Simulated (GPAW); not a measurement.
# Li K-edge XANES of LiMoO2 (R-3m), part 2 of 2

Aim: the dependence of the Li K near-edge features of LiMoO2 (R-3m) on volume.

GPAW 26.7.0; X-ray absorption from dipole matrix elements to empty bands, plane-wave PAW LDA.

So far. Step 8 (Spectrum with XCH, Li atom 4): Against the first run the r.m.s. difference is 8 %. The highest intensity below 16 eV goes from 7.5 eV (3.21) to 7.4 eV (3.32).

**10. Spectrum with XCH, Li atom 4**

Changed against the first core-hole run: volume scale from 1 to 1.09.

xas.py reads:

```python
import numpy as np
from ase import Atoms
from ase.parallel import parprint, paropen
from gpaw import GPAW, PW, FermiDirac, Mixer, MixerDif, setup_paths
from gpaw.test import gen
setup_paths.insert(0, '.')
gen('Li', name='fch1s', xcname='LDA', corehole=(1, 0, 1), write_xml=True)
from gpaw.mpi import world
world.barrier()

atoms = Atoms('Mo4O8Li4',
    cell=[[5.69994704, 0, 0],
     [2.84997352, -4.93629894, 0],
     [2.84997352, 1.64543298, -5.50574151]],
    scaled_positions=[[0, 0, 0],
     [0, 0.5, 0],
     [0.5, 0, 0],
     [0.5, 0.5, 0],
     [0.50721358, 0.24639321, 0.73917963],
     [0.50721358, 0.74639321, 0.73917963],
     [0.00721358, 0.24639321, 0.73917963],
     [0.00721358, 0.74639321, 0.73917963],
     [0.49278642, 0.75360679, 0.26082037],
     [0.49278642, 0.25360679, 0.26082037],
     [0.99278642, 0.75360679, 0.26082037],
     [0.99278642, 0.25360679, 0.26082037],
     [0, 0.5, 0.5],
     [0, 0, 0.5],
     [0.5, 0.5, 0.5],
     [0.5, 0, 0.5]],
    pbc=True)
atoms.calc = calc = GPAW(legacy_gpaw=True, mode=PW(500, force_complex_dtype=True), xc='LDA', setups={12: 'fch1s'},
    kpts={'size': (5, 5, 5), 'gamma': True}, occupations=FermiDirac(0.1),
    charge=-1, mixer=Mixer(0.1, 5, 50), maxiter=150,
    convergence={'density': 0.0001, 'eigenstates': 1e-6}, txt='scf.txt')
energy = atoms.get_potential_energy() + calc.get_reference_energy()
ef = calc.get_fermi_level()
out = dict(energy=energy, fermi=ef, forces=atoms.get_forces().tolist())
parprint(f'all-electron energy {energy:.4f} eV, Fermi level {ef:.4f} eV')
ev = np.array([[calc.get_eigenvalues(k, s) for k in range(len(calc.get_ibz_k_points()))] for s in range(calc.get_number_of_spins())])
out['homo'], out['lumo'], out['counts'] = ev[ev < ef].max(), ev[ev > ef].min(), sorted(set((ev < ef).sum((0, 2)).tolist()))
out['filled'] = (ev[:, 0] < ef).sum(1).tolist()

from ase.units import Ha
from gpaw.xas import dipole_matrix_elements
nb = int(calc.get_number_of_electrons() / 2) + 115
top, nb = nb, nb + 8 + nb // 12
nscf = calc.fixed_density(kpts={'size': (7, 7, 7), 'gamma': True}, nbands=nb,
    convergence={'bands': top, 'eigenstates': 5e-3}, maxiter=60, txt='nscf.txt')
cell = atoms.cell.array
ops = [cell.T @ U.T @ np.linalg.inv(cell.T) for U in nscf.wfs.kd.symmetry.op_scc]
E = np.arange(-6, 34, 0.1)
fwhm = np.interp(E, [4, 25], [0.9, 3.5])
Y, X, zero, highest = 0, 0, 1e9, 1e9
for spin in range(nscf.get_number_of_spins()):
    wfs = nscf.wfs
    mine = wfs.bd.get_slice()  # this rank's bands
    A = dipole_matrix_elements(wfs.setups[12])
    eps = np.zeros((wfs.kd.nibzkpts, nb))
    d = np.zeros((3, A.shape[1], wfs.kd.nibzkpts, nb), complex)
    for kpt in wfs.kpt_u:
        if kpt.s == spin and 12 in kpt.P_ani:
            eps[kpt.k, mine] = kpt.eps_n * Ha
            d[:, :, kpt.k, mine] = (kpt.weight * wfs.nspins / 2) ** 0.5 * np.inner(A, kpt.P_ani[12])
    world.sum(eps)
    world.sum(d)
    T = np.einsum('amkn,bmkn->abkn', d, d.conj()).real
    T = sum(np.einsum('ai,ijkn,bj->abkn', R, T, R) for R in ops) / len(ops)
    empty = eps > ef
    zero, highest = min(zero, eps[empty].min()), min(highest, eps[:, top - 1].min())
    lines = [(eps, T, empty)] if spin == 0 else lines + [(eps, T, empty)]
for eps, T, empty in lines:
    f = np.einsum('aakn->akn', T).reshape(3, -1)
    x = eps.ravel() - zero
    w = np.interp(x, E, fwhm) / 2.35482
    g = np.exp(-0.5 * ((E[:, None] - x) / w) ** 2) / (w * (2 * np.pi) ** 0.5)
    Y = Y + (f * empty.ravel()) @ g.T
    X = X + (f * ~empty.ravel()) @ g.T
out.update(E=E.round(2).tolist(), xas=Y.tolist(), xes=X.tolist(), zero=zero, valid=highest - zero, nk=len(eps), nb=nb)
for i in range(0, len(E), 10):
    parprint(f'{E[i]:7.2f}', *(f'{v:10.3e}' for v in Y[:, i]))
import json
with paropen('out.json', 'w') as f:
    json.dump(out, f)
```

Launch:

```sh
$ OMP_NUM_THREADS=1 mpirun -n 4 gpaw python xas.py
```

Wall time 9.8 min (4 MPI ranks of Arm Neoverse V1, shared host); peak memory 0.91 GiB; 39 min of CPU time.

```tsv
E (eV)	first run	this run
-2.0	0.00	0.00
-1.0	0.00	0.00
0.0	0.03	0.03
1.0	0.08	0.17
2.0	0.97	1.02
3.0	0.58	0.31
4.0	0.29	0.58
5.0	1.49	2.15
6.0	2.92	3.12
7.0	3.07	3.52
8.0	2.91	1.99
9.0	1.21	0.87
10.0	0.75	0.91
11.0	1.12	1.41
12.0	1.42	1.12
13.0	0.85	0.54
14.0	0.48	0.41
15.0	0.40	0.32
16.0	0.32	0.27
17.0	0.29	0.29
18.0	0.30	0.34
19.0	0.33	0.38
20.0	0.35	0.39
21.0	0.35	0.37
22.0	0.33	0.33
23.0	0.30	0.30
24.0	0.28	0.30
25.0	0.28	0.35
26.0	0.32	0.43
27.0	0.38	0.50
28.0	0.45	0.53
29.0	0.49	0.50
30.0	0.48	0.43
31.0	0.43	0.37
32.0	0.36	0.33
```

Against the first run the r.m.s. difference is 23 %. A shift of -0.4 eV leaves 7 %. The highest intensity below 16 eV goes from 7.5 eV (3.21) to 7.1 eV (3.52).

The photon energy of the zero moves by +0.08 eV.

**11. The volumes side by side**

```tsv
volume	nearest distance (Å)	shift of the zero (eV)	maximum 1 (eV above own zero)	maximum 2 (eV above own zero)	maximum 3 (eV above own zero)
0.91	1.984	-0.14	2.6	8.1	12.5
1	2.048	+0.00	2.3	7.5	11.8
1.03	2.068	+0.02	2.2	7.4	11.6
1.09	2.108	+0.08	2.0	7.1	11.2
```

The curves, each shifted by its zero's change so that they share one photon-energy axis, counted from the zero at V × 1:

```tsv
E (eV)	V × 0.91	V × 1	V × 1.03	V × 1.09
-2.0	0.00	0.00	0.00	0.00
-1.0	0.00	0.00	0.00	0.00
0.0	0.03	0.03	0.03	0.02
1.0	0.06	0.08	0.10	0.13
2.0	0.76	0.97	1.01	1.02
3.0	0.85	0.58	0.49	0.35
4.0	0.28	0.29	0.35	0.50
5.0	0.92	1.49	1.69	2.01
6.0	2.65	2.92	2.98	3.09
7.0	2.88	3.07	3.20	3.49
8.0	2.87	2.91	2.72	2.19
9.0	1.89	1.21	1.06	0.90
10.0	0.81	0.75	0.78	0.88
11.0	0.82	1.12	1.22	1.39
12.0	1.32	1.42	1.36	1.17
13.0	1.22	0.85	0.73	0.57
14.0	0.65	0.48	0.45	0.41
15.0	0.45	0.40	0.37	0.32
16.0	0.39	0.32	0.30	0.27
17.0	0.32	0.29	0.29	0.29
18.0	0.30	0.30	0.31	0.33
19.0	0.31	0.33	0.34	0.37
20.0	0.31	0.35	0.36	0.39
21.0	0.32	0.35	0.36	0.37
22.0	0.31	0.33	0.33	0.33
23.0	0.29	0.30	0.30	0.30
24.0	0.27	0.28	0.29	0.30
25.0	0.27	0.28	0.30	0.35
26.0	0.27	0.32	0.35	0.42
27.0	0.28	0.38	0.42	0.50
28.0	0.33	0.45	0.49	0.53
29.0	0.39	0.49	0.51	0.50
30.0	0.44	0.48	0.47	0.44
31.0	0.45	0.43	0.41	0.37
32.0	0.42	0.36	0.35	0.33
```

**12. Summary of results**

```
absorber and edge                               : Li K, atom 4 of the ground-state input (counted from 1)
surroundings                                    : 6 O at 2.05 Å (octahedral, site symmetry -3m)
highest intensity below 16 eV                   : 7.5 eV above the zero, height 3.21
photon energy of the zero, with the added terms : 53.6 eV (raw 56.9 eV; LDA puts this hole about 1 eV below PBE, itself good to a few eV)
```

In words: From V × 0.91 to V × 1.09 the nearest distance grows by 0.123 Å and the zero moves by +0.23 eV. Above their own zero, the maxima move from 2.6 to 2.0 eV, from 8.1 to 7.1 eV and from 12.5 to 11.2 eV. The one highest in energy moves most, in the direction that the rule ΔE·R² ≈ constant for scattering resonances gives. The Li K edge of atom 4, with 6 O at 2.05 Å (octahedral, site symmetry -3m), has its highest intensity of the first 16 eV at 7.5 eV above the zero, near 61 eV in photon energy (LDA puts this hole about 1 eV below PBE, itself good to a few eV), 3.2 times the mean level of the first 20 eV (Gaussian full width 0.9 eV up to 4 eV, rising linearly to 3.5 eV at 25 eV). At the Li K edge of atom 4 polarisation matters most near 7.8 eV, where the curves differ by 3.9 on this scale. The primitive cell holds an odd number of electrons, so a spin-paired run has to come out metallic; that is right for a metal, but some such compounds are magnetic or distorted insulators. The holes are only 5.5 Å apart, so the shape is probably not converged with cell size; no larger cell was run here. The structure is a computed Materials Project entry and may be a hypothetical form.

[Logs are printed without paths, hosts, clocks, repeated set-up lines and the standing remarks that a program may print on its own settings, such as how far it seeks lower states.]

[Hosts, paths, dates, database ids (printed as entryN), source tags and the programs' standing remarks are cut or masked in the printed files.]

[Lists of maxima count a maximum above −3 eV only where it reaches 4 % of the highest in the window and stands out from its surroundings by 2 % of it (1.5 % where it reaches 55 %); shoulders and weaker maxima are passed over, and of the rest the first, up to two pre-edge ones and the few strongest are named.]
